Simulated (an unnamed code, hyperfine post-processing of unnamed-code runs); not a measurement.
# 119Sn NMR of paramagnetic MnSnO3

Aim: the shifts that the unpaired electrons of Mn give to the NMR lines of 119Sn and 17O in MnSnO3 at 330 K.

Main program and level: unnamed code; DFT, PBEsol+U, plane-wave PAW, default files (PAW set soft_2), collinear spin, scalar-relativistic.

### Step 1. Starting point

Symmetry: R-3, No. 148, trigonal system. Conventional cell: a = 5.359 Å, b = 5.359 Å, c = 14.505 Å, α = 90.00°, β = 90.00°, γ = 120.00°. Nearest to Sn lie 6 O at 2.04 to 2.12 Å. Nearest to Mn lie 6 O at 2.12 to 2.33 Å. Nearest to O lie 2 Sn at 2.04 to 2.12 Å and 2 Mn at 2.12 to 2.33 Å. Farther neighbours and most contacts between anions are not listed.

The cell is an entry of the Crystallography Open Database; it need not be the form that is stable at ambient conditions. The atoms were relaxed beforehand at this level of theory at fixed cell, with all moments parallel.

### Step 2. All moments parallel

The hyperfine field is read from the state with all Mn moments parallel, which stands for the saturated paramagnet. A Hubbard U holds the open shell closer to the ion than the plain functional does, which changes how much spin reaches the ligands.

Input file input.yaml:

```yaml
crystal:
  lattice:
    - [2.6792745357, 1.5468798744, 4.8348992354]
    - [-2.6792745357, 1.5468798744, 4.8348992354]
    - [0.0, -3.0937597488, 4.8348992354]
  atoms:
    - { symbol: Sn, position: [0.1508818021, 0.1508818021, 0.1508818021] }
    - { symbol: Sn, position: [0.8491181979, 0.8491181979, 0.8491181979] }
    - { symbol: Mn, position: [0.3629396475, 0.3629396475, 0.3629396475], spin: 5.0 }
    - { symbol: Mn, position: [0.6370603525, 0.6370603525, 0.6370603525], spin: 5.0 }
    - { symbol: O, position: [0.5543289801, 0.2291765414, 0.9558870993] }
    - { symbol: O, position: [0.9558870993, 0.5543289801, 0.2291765414] }
    - { symbol: O, position: [0.2291765414, 0.9558870993, 0.5543289801] }
    - { symbol: O, position: [0.4456710199, 0.7708234586, 0.0441129007] }
    - { symbol: O, position: [0.0441129007, 0.4456710199, 0.7708234586] }
    - { symbol: O, position: [0.7708234586, 0.0441129007, 0.4456710199] }
magnetization:
  spin_polarized: true
kpoints:
  mp_grid: { grid: [5, 5, 5] }
scf:
  lower_state_search: "off"
  occupations: { method: fermi_dirac, width: 0.02 }
hamiltonian:
  xc: pbesol
  hubbard: [{ species: Mn, l: d, u_eff: 5 }]
output:
  efg:
    contact_densities: true
    quadrupole_moments_barn: { Mn: 0.33, O: -0.02558 }
  forces: false
  write_density: true
  write_potential: true
  elf: true
  volumetric_format: npy
```

On the command line:

```
> dft run input.yaml --threads 4 --pin off --max-ram 8192MiB --backend cpu --events-out ev --progress --plain --runs-dir out
```

Numbers of over 12 decimals in the logs are rounded to 6 here.

The log of the run:

```text
[a pick of lines, long numbers rounded; other set-up, energy and force rows are left out]
Functional definition: PBEsol
Crystal: 10 atoms, lattice volume = 120.230 Å³
Basis set: ecut = 420 eV, 2315 PW (Γ)
Symmetry: 6 space group operations
Magnetic group: BNS 148.17 (UNI 1247), of the structure as read, at distance tolerance 4.9e-5 Å
k-points: 23 of 125
Functional: x = pbesol(κ = 0.804, μ = 0.123457), c = pbesol(β = 0.046)
SCF iter   1: F=—  HF=-23005.979480 eV  |F-HF|=—  |Δ(HF+E_count)|=         —  Δρ=7.35e-2 (↑7.35e-2 ↓6.04e-2)  dr2=2.07e1  dr2_m=2.64e-1  M=10.000 μB ∫|m|=10.000 μB  β_m=0.30  ethr=3.10e-3  ⟨swp⟩=6.0  Hψ=10846  notcnv=0
preconditioner: auto → Resta (q_TF=auto, 2.619 Å⁻¹)  ε∞=4.4  [insulator: Δε(μ)=1.804 eV  Ē_g=16.297 eV  σ=0.020 eV  W_gap=1.00  n_scr=34 (ndim 8)  ℏωp=29.9 eV  f_vac=0.000  D(μ)=0.00/eV (n_scr^D=0)  ε∞_Penn≈4.4]
SCF iter   2: F=—  HF=-23001.820787 eV  |F-HF|=—  |Δ(HF+E_count)|=    4.16e0  Δρ=3.60e-2 (↑3.60e-2 ↓2.53e-2)  dr2=4.79e0  dr2_m=8.80e-2  M=10.000 μB ∫|m|=10.000 μB  β_m=0.30  ethr=3.10e-3  ⟨swp⟩=2.8  Hψ=6231  notcnv=0  defer=317
SCF iter   3: F=—  HF=-23000.969286 eV  |F-HF|=—  |Δ(HF+E_count)|=   8.52e-1  Δρ=2.10e-2 (↑2.10e-2 ↓1.79e-2)  dr2=1.97e0  dr2_m=1.93e-2  M=10.000 μB ∫|m|=10.000 μB  β_m=0.54  ethr=3.10e-3  ⟨swp⟩=2.4  Hψ=3525  notcnv=0  defer=320
SCF iter   4: F=—  HF=-23000.436100 eV  |F-HF|=—  |Δ(HF+E_count)|=   5.33e-1  Δρ=5.61e-3 (↑5.38e-3 ↓5.61e-3)  dr2=1.25e-1  dr2_m=9.10e-4  M=10.000 μB ∫|m|=10.004 μB  β_m=0.61  ethr=2.09e-3  ⟨swp⟩=2.9  Hψ=4568  notcnv=0  defer=313
SCF iter   5: F=—  HF=-23000.438400 eV  |F-HF|=—  |Δ(HF+E_count)|=   2.30e-3  Δρ=2.69e-3 (↑2.69e-3 ↓1.92e-3)  dr2=1.82e-2  dr2_m=9.70e-4  M=10.000 μB ∫|m|=10.006 μB  β_m=0.75  ethr=1.33e-4  ⟨swp⟩=3.2  Hψ=5094  notcnv=0  defer=294
SCF iter   6: F=—  HF=-23000.443069 eV  |F-HF|=—  |Δ(HF+E_count)|=   4.67e-3  Δρ=1.12e-3 (↑1.12e-3 ↓8.80e-4)  dr2=3.45e-3  dr2_m=3.04e-5  M=10.000 μB ∫|m|=10.007 μB  β_m=0.72  ethr=1.94e-5  ⟨swp⟩=2.0  Hψ=4375  notcnv=0  defer=294
SCF iter   7: F=—  HF=-23000.443027 eV  |F-HF|=—  |Δ(HF+E_count)|=   4.28e-5  Δρ=3.43e-4 (↑3.43e-4 ↓2.26e-4)  dr2=2.49e-4  dr2_m=3.99e-5  M=10.000 μB ∫|m|=10.007 μB  β_m=0.86  ethr=3.67e-6  ⟨swp⟩=2.0  Hψ=4180  notcnv=0  defer=294
SCF iter   8: F=—  HF=-23000.443254 eV  |F-HF|=—  |Δ(HF+E_count)|=   2.28e-4  Δρ=9.86e-5 (↑9.25e-5 ↓9.86e-5)  dr2=1.58e-5  dr2_m=6.66e-6  M=10.000 μB ∫|m|=10.007 μB  β_m=0.81  ethr=2.65e-7  ⟨swp⟩=2.0  Hψ=4227  notcnv=0  defer=294
SCF iter   9: F=—  HF=-23000.443258 eV  |F-HF|=—  |Δ(HF+E_count)|=   3.53e-6  Δρ=3.77e-5 (↑3.77e-5 ↓3.39e-5)  dr2=2.30e-6  dr2_m=1.00e-6  M=10.000 μB ∫|m|=10.007 μB  β_m=0.91  ethr=1.68e-8  ⟨swp⟩=2.1  Hψ=3764  notcnv=0  defer=294
iter 10 met the thresholds in force, and the SCF goes on: an eigenvalue changes by 0.13 meV, over its tolerance of 0.06 meV (output.eigenvalues, Limitations)
SCF iter  10: F=-23000.443260 eV  HF=-23000.443260 eV  |F-HF|=3.86e-8  |Δ(HF+E_count)|=   2.31e-6  Δρ=6.72e-6 (↑6.72e-6 ↓5.77e-6)  dr2=8.40e-8  dr2_m=2.29e-8  M=10.000 μB ∫|m|=10.007 μB  β_m=0.95  ethr=1.06e-10  ⟨swp⟩=9.1  Hψ=13067  notcnv=0
SCF iter  11: F=-23000.443260 eV  HF=-23000.443260 eV  |F-HF|=1.64e-9  |Δ(HF+E_count)|=   6.04e-8  Δρ=1.57e-6 (↑1.37e-6 ↓1.57e-6)  dr2=1.02e-8  dr2_m=3.35e-10  M=10.000 μB ∫|m|=10.007 μB  ethr=8.94e-11  ⟨swp⟩=1.1  Hψ=7520  notcnv=0
SCF 1 converged in 11 iterations: F = -23000.443260 eV  dr2 = 1.02e-8
SCF converged after 11 iterations
an eigenvalue changed by more than its tolerance at an iteration that met the thresholds in force, so the SCF went on 1 time: the last check found none over its tolerance
Magnetization: 10.0000 μB (52.0000 up, 42.0000 down)
Absolute magnetization: 10.0059 μB (∫|ρ↑−ρ↓|, with the PAW one-centre terms)
Per-site moments (μB) at R_I (Å): [(0.0093764, 0.842418), (0.0093764, 0.842418), (4.190623, 0.874545), (4.190623, 0.874545), (0.035735, 0.842418), (0.035735, 0.842418), (0.035735, 0.842418), (0.035735, 0.842418), (0.035735, 0.842418), (0.035735, 0.842418)]
Free energy (F): -23000.443260 eV
Fermi energy:    10.431178 eV
--- PAW observables at the nuclei: V_zz in 10²¹ V/m², potentials from the cell's mean, atoms counted from 1 ---
  atom   1  Sn V_zz =    +4.160712   η = 0.0000   by run symmetry: allowed
            electrostatic potential = -8173.573197 V   contact ρ = 1234465.319922 e/Å³   contact ρ_s (e/Å³): all electrons +3.770272, valence +3.718206
  atom   2  Sn V_zz =    +4.160712   η = 0.0000   by run symmetry: allowed
            electrostatic potential = -8173.573197 V   contact ρ = 1234465.319922 e/Å³   contact ρ_s (e/Å³): all electrons +3.770272, valence +3.718206
  atom   3  Mn V_zz =    +2.042775   η = 0.0000   by run symmetry: allowed   C_q = +16.3000 MHz
            electrostatic potential = -3031.357531 V   contact ρ = 87574.528709 e/Å³   contact ρ_s (e/Å³): all electrons -4.331979, valence +5.638607
  atom   4  Mn V_zz =    +2.042775   η = 0.0000   by run symmetry: allowed   C_q = +16.3000 MHz
            electrostatic potential = -3031.357531 V   contact ρ = 87574.528709 e/Å³   contact ρ_s (e/Å³): all electrons -4.331979, valence +5.638607
  atom   5  O  V_zz =    -5.940080   η = 0.5904   by run symmetry: allowed   C_q = +3.6741 MHz
            electrostatic potential = -625.902289 V   contact ρ = 2144.135070 e/Å³   contact ρ_s (e/Å³): all electrons +0.771088, valence +0.810356
  atom   6  O  V_zz =    -5.940080   η = 0.5904   by run symmetry: allowed   C_q = +3.6741 MHz
            electrostatic potential = -625.902289 V   contact ρ = 2144.135070 e/Å³   contact ρ_s (e/Å³): all electrons +0.771088, valence +0.810356
  atom   7  O  V_zz =    -5.940080   η = 0.5904   by run symmetry: allowed   C_q = +3.6741 MHz
            electrostatic potential = -625.902289 V   contact ρ = 2144.135070 e/Å³   contact ρ_s (e/Å³): all electrons +0.771088, valence +0.810356
  atom   8  O  V_zz =    -5.940080   η = 0.5904   by run symmetry: allowed   C_q = +3.6741 MHz
            electrostatic potential = -625.902289 V   contact ρ = 2144.135070 e/Å³   contact ρ_s (e/Å³): all electrons +0.771088, valence +0.810356
  atom   9  O  V_zz =    -5.940080   η = 0.5904   by run symmetry: allowed   C_q = +3.6741 MHz
            electrostatic potential = -625.902289 V   contact ρ = 2144.135070 e/Å³   contact ρ_s (e/Å³): all electrons +0.771088, valence +0.810356
  atom  10  O  V_zz =    -5.940080   η = 0.5904   by run symmetry: allowed   C_q = +3.6741 MHz
            electrostatic potential = -625.902289 V   contact ρ = 2144.135070 e/Å³   contact ρ_s (e/Å³): all electrons +0.771088, valence +0.810356
--- Band table (eV; the first three rows and the last of 46) ---
  k-point 0 ↑: bands = ["-69.8688", "-69.8665", "-38.7757", "-38.7750", "-38.7452", "-38.7452", "-38.7293", "-38.7293", "-11.1156", "-11.1156", "-10.8407", "-10.8407", "-10.4988", "-10.4241", "-10.3907", "-10.3907", "-10.3570", "-10.3570", "-9.1285", "-7.4142", "-7.0768", "-7.0768", "-6.3264", "-6.3264", "2.1769", "2.6734", "4.2355", "4.2355", "4.4797", "4.5021", "4.5021", "5.4070", "5.4070", "5.7506", "5.7506", "6.2 [...]
  k-point 1 ↑: bands = ["-69.8687", "-69.8667", "-38.7758", "-38.7752", "-38.7456", "-38.7439", "-38.7303", "-38.7288", "-11.1758", "-11.1356", "-10.8144", "-10.7664", "-10.5009", "-10.4549", "-10.4109", "-10.3820", "-10.3410", "-10.3340", "-8.9742", "-7.4596", "-7.3350", "-7.0846", "-6.3298", "-6.2455", "2.2476", "2.7531", "3.8883", "4.1983", "4.3714", "4.6815", "5.0101", "5.3101", "5.4494", "5.7151", "5.7839", "6.1 [...]
  k-point 2 ↑: bands = ["-69.8683", "-69.8673", "-38.7758", "-38.7755", "-38.7462", "-38.7412", "-38.7325", "-38.7281", "-11.2408", "-11.1617", "-10.7786", "-10.6756", "-10.5111", "-10.4935", "-10.4232", "-10.3634", "-10.3306", "-10.3139", "-8.5509", "-7.9008", "-7.5313", "-7.0698", "-6.3462", "-6.1565", "2.3794", "2.9325", "3.6006", "4.1821", "4.5344", "4.7561", "5.0561", "5.3427", "5.4567", "5.6725", "5.9522", "6.0 [...]
  k-point 22 ↓: bands = ["-64.8568", "-64.8543", "-33.8540", "-33.8511", "-33.8220", "-33.8199", "-33.8023", "-33.8004", "-11.1438", "-11.1058", "-10.7992", "-10.7488", "-10.4874", "-10.4474", "-10.4012", "-10.3727", "-10.3294", "-10.3230", "-8.6127", "-7.5914", "-7.2433", "-7.0752", "-6.1586", "-6.0912", "2.3419", "3.8239", "4.7440", "5.0496", "5.2538", "5.7583", "6.2030", "6.4081", "6.9012", "6.9717", "7.3708", "7. [...]
Occupation matrices written to <dir>
```

Wall time 11 s (4 threads of Arm Neoverse V1, shared host); peak memory 0.81 GiB; 41 s of CPU time.

The cell holds 10.00 μB on 2 Mn, so S = 2.50. The contact field is B = (2μ₀/3) μB ρ_s, 7.769 T for 1 e/Å³, and A_iso = γB/(2πS) sums over all ions. The valence part leaves out the polarisation of the shells that the files keep in the core (H has none; for Li and Na most or all inner electrons count as valence):

```csv
site,atom,atoms in cell,links to Mn,field (T),valence part (T),A_iso (MHz)
Sn,1,2,"10 Mn through links of 87° (3), 118° (3) and 128 to 136° (6)",29.3,28.9,-187
O,5,6,bonded to 2 Mn at 2.12 to 2.33 Å,5.99,6.30,-13.8
```

Spin density in the ac plane of the conventional cell at fractional y = 0.333, with atoms of Sn and Mn and O within 0.2 Å of it.

Ten even steps from '_' (0.0 e/Å³) to '@' (6.7 e/Å³), each cell a mean:
```
________________..##@@--______
__________________::::..______
______________________________
______________________________
______________________________
______________________________
________________..==++::______
________________..**%%--______
______________________________
______________________________
______________________________
______________________________
______________________________
______________________________
______________________________
______________________________
______________________________
______________________________
______________________________
______________________________
______________________________
______________________________
______________________________
__________________....________
```
Columns run along a (5.4 Å), rows up along c (14.5 Å), edges of the conventional cell, whose origin can differ from the input's. Atoms in or near the plane, at fractional coordinates: Sn at (0.67, 0.48), Sn at (0.67, 0.18), Mn at (0.67, 0.70), Mn at (0.67, 0.97), O at (0.31, 0.25), O at (0.38, 0.58), O at (0.32, 0.91), O at (0.03, 0.42), O at (0.96, 0.09), O at (0.02, 0.75).

### Step 3. Spin flips

Above the ordering point the moments are not free: their couplings set the Weiss constant, which scales every shift. Reversing one ion measures these couplings, and shows at once how much of each shift that ion sends.

input.yaml, as its differences from that of step 2:

```diff
@@ -8,4 +8,4 @@
     - { symbol: Sn, position: [0.8491181979, 0.8491181979, 0.8491181979] }
-    - { symbol: Mn, position: [0.3629396475, 0.3629396475, 0.3629396475], spin: 5.0 }
-    - { symbol: Mn, position: [0.6370603525, 0.6370603525, 0.6370603525], spin: 5.0 }
+    - { symbol: Mn, position: [0.3629396475, 0.3629396475, 0.3629396475], spin: -4.2 }
+    - { symbol: Mn, position: [0.6370603525, 0.6370603525, 0.6370603525], spin: 4.2 }
     - { symbol: O, position: [0.5543289801, 0.2291765414, 0.9558870993] }
@@ -31,5 +31 @@
   forces: false
-  write_density: true
-  write_potential: true
-  elf: true
-  volumetric_format: npy
```

The log of the run:

```text
[a pick of lines, long numbers rounded; other set-up, energy and force rows are left out]
[...]
atom   1  Sn V_zz =    +4.174579   η = 0.0000   by run symmetry: allowed
[...]
atom   2  Sn V_zz =    +4.174579   η = 0.0000   by run symmetry: allowed
[...]
atom   3  Mn V_zz =    +2.043992   η = 0.0000   by run symmetry: allowed   C_q = +16.3098 MHz
[...]
atom   4  Mn V_zz =    +2.043988   η = 0.0000   by run symmetry: allowed   C_q = +16.3097 MHz
[...]
atom   5  O  V_zz =    -5.939195   η = 0.5889   by run symmetry: allowed   C_q = +3.6735 MHz
[...]
atom   6  O  V_zz =    -5.939195   η = 0.5889   by run symmetry: allowed   C_q = +3.6735 MHz
[...]
atom   7  O  V_zz =    -5.939195   η = 0.5889   by run symmetry: allowed   C_q = +3.6735 MHz
[...]
atom   8  O  V_zz =    -5.939197   η = 0.5889   by run symmetry: allowed   C_q = +3.6735 MHz
[...]
atom   9  O  V_zz =    -5.939197   η = 0.5889   by run symmetry: allowed   C_q = +3.6735 MHz
[...]
atom  10  O  V_zz =    -5.939197   η = 0.5889   by run symmetry: allowed   C_q = +3.6735 MHz
[...]
Occupation matrices written to <dir>
```

It took 15 s on 4 threads; peak memory 0.69 GiB; 53 s of CPU time.

The parallel state has -23000.4433 eV at zero smearing. Each flip reverses one ion with all its periodic images. It gives an energy and, by half the change of the contact field, the share of that set of ions in each shift at 330 K (ppm; atoms of one site can get unlike shares):

```csv
atom reversed,energy (eV),change (meV),Sn,O
Mn3,-23000.4716,-28.3,54100 / 85000,14200 / 14300
```

In mean-field theory Θ = ΔE (S + 1) / (6 S k_B): Θ = -77 K. Couplings between an ion and its own images are missing, but in this cell they lie beyond the nearest magnetic neighbours. Θ = 0 is used for the shifts.

### Step 4. Other levels of theory

Spin transfer to the ligands hangs on how far the functional delocalises the open shell, so other levels show how much the fields depend on it.

Contact fields (T) with all moments parallel; times on 4 threads of Arm Neoverse V1, shared host. HSE06 ran on a 3×3×3 mesh, against 5×5×5 for the first row.

```csv
level,moment (μB),time,Sn,O
PBEsol +U Mn 5 eV,10.00,11 s,29.3,5.99
PBEsol +U Mn 3 eV,10.00,10 s,34.9,6.85
HSE06,10.00,34 s,27.1,6.96
```

### Step 5. Shifts at temperature

The shift is δ = B · g μB (S + 1) / (3 k_B (T − Θ)) with g = 2; at 330 K and Θ = 0 K one tesla gives 4749 ppm. The anisotropy is a sum over point dipoles on the Mn ions, scaled alike; on atoms bound to Mn, spin in their own p shell adds an anisotropy that this leaves out.

```csv
site,nucleus,δ_iso (ppm),with the calculated Θ,reduced anisotropy (ppm),asymmetry
Sn,119Sn,139000,113000,1180,0.00
O,17O,28500,23100,-3990,0.54
```

The reduced anisotropy is δ_zz − δ_iso, with zz the principal value farthest from δ_iso. The Weiss constant adds its own doubt: exchange couplings from semilocal functionals with a U can miss even their sign, and a Θ lower by 100 K would lower every shift by 23 %.

119Sn MAS at 9.4 T (150.1 MHz), 40 kHz, 330 K; contact and dipolar shift alone, no orbital or quadrupolar part; lines under 1.5 % of the strongest are left out. NMR lines, with heights relative to the strongest:

```csv
position (ppm),label,intensity
138058.6,Sn -4,2.0
138325.2,Sn -3,11
138591.7,Sn -2,64
138858.2,Sn -1,100
139124.7,Sn centre,47
139391.3,Sn +1,13
139657.8,Sn +2,51
139924.3,Sn +3,25
140190.8,Sn +4,14
140457.4,Sn +5,3.9
```

### Step 6. Outcome

| Property | Result |
| --- | --- |
| spin of Mn | 2.50 |
| Weiss constant, mean field (rough, not used) | -77 K |
| 119Sn contact shift at 330 K, Θ = 0 K | 139000 ppm |
| 17O contact shift at 330 K, Θ = 0 K | 28500 ppm |

What this shows: At 330 K the Mn moments shift 119Sn on Sn by 139000 ppm and 17O on O by 28500 ppm, scaled with a pure Curie law. No measured Weiss constant is at hand, and the one from single flips is too rough to scale with, so the shifts are given for a pure Curie law; each 30 K of Θ would move them by about 9 %. The calculated Θ of -77 K would multiply them by 0.81. Over the levels shown that keep the moment, the field at Sn runs from 27.1 T (HSE06) to 34.9 T (PBEsol +U Mn 3 eV). 2 further runs of this session (trial settings, or flips that did not finish) are not shown. All this holds only well above the ordering temperature and the strongest exchange, neither of which is computed. The orbital (chemical) shift and the pseudocontact shift from g anisotropy are not included. For anions bound to the magnetic ion the point-dipole anisotropy lacks the spin in their own p orbitals, and their lines are broad and relax fast. The dipole sum is for a spherical crystallite; bulk susceptibility, which broadens real lines, and quadrupolar couplings are left out.

[Logs are printed without paths, hosts, clocks, repeated set-up lines and the standing remarks that a program may print on its own settings, such as how far it seeks lower states.]

[Hosts, paths, dates, database ids (printed as entryN), source tags and the programs' standing remarks are cut or masked in the printed files.]
